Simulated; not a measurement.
# Bands by layer and vacuum level of monolayer Ti2PTe2, part 2 of 2

Wanted: the bands by layer, the work function or ionisation potential, and valence spectra of monolayer Ti2PTe2.

DFT, r2SCAN, plane-wave PAW, default files, scalar-relativistic (the session's first sound run).

So far, work function, upper face (eV): step 3 (relaxing the atoms) 5.03.

### 4. Layer-resolved bands, DOS and potential (continued)

Share of each shell in the spectrum's area (%), by photon energy:

```tsv
shell	21.2 eV	40.8 eV	150 eV	1486.7 eV	5950 eV
Te 5s	0.3	3.4	10.9	30.6	44.9
Te 5p	59.9	19.4	7.1	48.5	44.8
Ti 4s	0.2	0.7	1.2	2.5	2.3
Ti 3d	33.3	70.9	61.4	3.4	0.2
P 3s	0.3	2.8	6.0	10.6	7.1
P 3p	6.0	2.8	13.3	4.3	0.6
```

Regions along c: top from 11.9 to 17.8 Å, middle from 9.4 to 11.9 Å. The top region's edge passes close to a layer, so the weights are only a guide.

States with weight above 0.08 nearest the zero at K of the zone, within the window kept, -6.0 to 2.6 eV (levels that the program groups as degenerate share a row):

```tsv
E (eV)	weight, total	weight, top	weight, middle
-4.35	1.00	0.36	0.27
-3.87	1.00	0.47	0.07
-3.37	2.00	0.88	0.24
-2.75	1.00	0.27	0.46
-2.18	2.00	0.85	0.29
0.96	1.00	0.31	0.37
1.01	2.00	0.55	0.89
1.74	2.00	0.64	0.72
2.01	1.00	0.32	0.37
2.52	1.00	0.32	0.36
```

States with weight above 0.08 nearest the zero at Γ of the zone, within the window kept, -6.0 to 2.6 eV (levels that the program groups as degenerate share a row):

```tsv
E (eV)	weight, total	weight, top	weight, middle
-5.47	1.00	0.28	0.43
-3.14	2.00	0.31	1.38
-3.01	1.00	0.46	0.08
-1.25	1.00	0.37	0.26
-0.85	2.00	0.73	0.53
-0.12	2.00	0.47	1.07
0.34	1.00	0.29	0.41
1.08	2.00	0.69	0.61
1.39	2.00	0.71	0.57
2.15	1.00	0.26	0.48
```

States with weight above 0.08 nearest the zero at M of the zone, within the window kept, -6.0 to 2.6 eV (levels that the program groups as degenerate share a row):

```tsv
E (eV)	weight, total	weight, top	weight, middle
-1.89	1.00	0.43	0.14
-1.28	1.00	0.43	0.14
-0.95	1.00	0.31	0.39
-0.87	1.00	0.43	0.14
1.41	1.00	0.31	0.38
1.41	1.00	0.30	0.41
1.42	1.00	0.32	0.36
1.90	1.00	0.30	0.40
1.92	1.00	0.28	0.43
2.46	1.00	0.31	0.38
```

The largest force component on a free atom is 0.070 eV/Å. The relaxation held a dispersion term that this run leaves out, so the two needn't agree; the term doesn't enter the levels. At the Fermi level the DOS is 2.07 states/eV a cell, and on the broadened curves Ti 3d holds 74 % of the total there.

### 5. With spin–orbit coupling

This step: DFT, r2SCAN, plane-wave PAW, default files, with spin-orbit coupling.

Spin–orbit coupling splits and shifts levels of heavy atoms, so the bands are solved again with spinors.

Contents of input.yaml:

```yaml
crystal:
  lattice:
    - [3.6503588628, -3.0e-10, 0.0]
    - [-1.8251794312, 3.1613035083, 0.0]
    - [0.0, 0.0, 21.269815743]
  atoms:
    - { symbol: Te, position: [0.3333333333, 0.6666666667, 0.6466522337] }
    - { symbol: Ti, position: [0.0, 0.0, 0.5618806496] }
    - { symbol: P, position: [0.6666666667, 0.3333333333, 0.5] }
    - { symbol: Ti, position: [0.3333333333, 0.6666666667, 0.4381193504] }
    - { symbol: Te, position: [0.0, 0.0, 0.3533477663] }
kpoints:
  mp_grid: { grid: [12, 12, 1] }
  band_path:
    path:
      - [0.3333333333333, 0.3333333333333, 0.0]
      - [0.0, 0.0, 0.0]
      - [0.5, 0.0, 0.0]
      - [0.3333333333333, 0.3333333333333, 0.0]
    npoints: 20
scf:
  occupations: { method: fermi_dirac, width: 0.05 }
  n_extra_bands: 16
hamiltonian:
  xc: r2scan
  pseudopotentials: { kind: paw_fr }
output:
  forces: true
  write_potential: true
  volumetric_format: []
  fatbands: true
magnetization:
  noncollinear: true
  spin_orbit: true
```

Command:

```console
$ dft run input.yaml --threads 4 --pin off --max-ram 12288MiB --backend cpu --events-out ev --progress --plain --runs-dir out
```

The job ended after 3.7 min (4 threads of Arm Neoverse V2, shared host; peak memory 2.8 GiB).

This step gave:

- free energy: -19738.1055 eV
- energy at zero smearing: -19738.0968 eV
- smearing term TS: 0.01737 eV
- Fermi energy: 2.160 eV
- work function, upper face: 5.016 eV
- work function, lower face: 5.016 eV

Electronic bands along the path, in eV, zero at the Fermi level; # counts the bands kept:

```tsv
point	#13	#14	#15	#16	#17	#18	#19	#20
K	-2.15	-2.15	-2.15	-2.15	0.95	0.95	1.01	1.01
halfway	-1.42	-1.42	-1.25	-1.25	0.30	0.30	0.36	0.36
Γ	-0.13	-0.13	-0.12	-0.12	0.33	0.33	0.90	0.90
halfway	-1.04	-1.04	-0.56	-0.56	-0.51	-0.51	0.85	0.85
M	-1.30	-1.30	-0.92	-0.92	-0.84	-0.84	1.41	1.41
halfway	-2.17	-2.17	-1.81	-1.81	0.04	0.04	1.33	1.33
K	-2.15	-2.15	-2.15	-2.15	0.95	0.95	1.01	1.01
```

Side by side:

```tsv
quantity	this run	base run	difference
work function, upper face (eV)	5.0156	5.0346	-0.0190
work function, lower face (eV)	5.0156	5.0346	-0.0190
```

Of the bands kept, 2 cross the Fermi level on this path (spinor bands, one electron each).

### 6. Spin texture

Spinor states on a small grid round the zone centre. With an inversion centre and no moments every level is a pair of opposite spins, so no net spin is expected.

Edit input.yaml of step 5 so:

```diff
@@ -15,7 +15,12 @@
     path:
-      - [0.3333333333333, 0.3333333333333, 0.0]
-      - [0.0, 0.0, 0.0]
-      - [0.5, 0.0, 0.0]
-      - [0.3333333333333, 0.3333333333333, 0.0]
-    npoints: 20
+      - [-0.0871459, -0.0318976, 0.0]
+      - [-0.0653594, -0.0427909, 0.0]
+      - [-0.0435729, -0.0536841, 0.0]
+      - [-0.0217865, -0.0645773, 0.0]
+      - [0.0, -0.0754706, 0.0]
+      - [0.0217865, -0.0863638, 0.0]
+      # [... 73 more points ...]
+      - [0.0653594, 0.0427909, 0.0]
+      - [0.0871459, 0.0318976, 0.0]
+    npoints: 1
 scf:
```

The job ended after 4.4 min (4 threads; peak memory 3.1 GiB; 18 min of CPU time).

The spin that the program lists for each member of a degenerate pair is arbitrary, and the pair's sum vanishes, so no texture is drawn.

### 7. Summary of results

| Item | Value |
| --- | --- |
| work function | 5.03 eV |

What this shows: The Fermi level of monolayer Ti2PTe2 lies 5.03 eV below the vacuum. At 21.2 eV the valence spectrum has its highest listed peaks within 10.8 eV at 1.4 eV (Te 5p), 2.0 eV (Te 5p), 2.2 eV (Te 5p), 3.2 eV (mixed, Te 5p leading) and 4.5 eV (Te 5p). At 1486.7 eV the valence spectrum has its highest listed peaks within 13 eV at 1.9 eV (Te 5p), 2.2 eV (Te 5p), 3.2 eV (Te 5p), 4.5 eV (Te 5p) and 10.8 eV (Te 5s). The shell named is the one with most of the intensity, cross sections included, not always the one with most states there. In the main run, from 1486.7 eV towards hard X-rays the Te 5s share grows by 14 points, as its cross section falls more slowly with photon energy than those of the shells it gains on. With spin-orbit coupling on, the work function stays within 0.02 eV. The structure comes from a computed Materials Project entry, not from a measurement. Small or evenly spaced maxima in the DOS and spectra can be ripples of the k-mesh.

[Logs are printed without paths, hosts, clocks, repeated set-up lines and the standing remarks that a program may print on its own settings, such as how far it seeks lower states.]

[Hosts, paths, dates, database ids (printed as entryN), source tags and the programs' standing remarks are cut or masked in the printed files.]

[Maps of the electrostatic potential energy from the program leave out the sawtooth potential of an applied field or a dipole correction, so their vacuum need not be flat; work functions include it.]
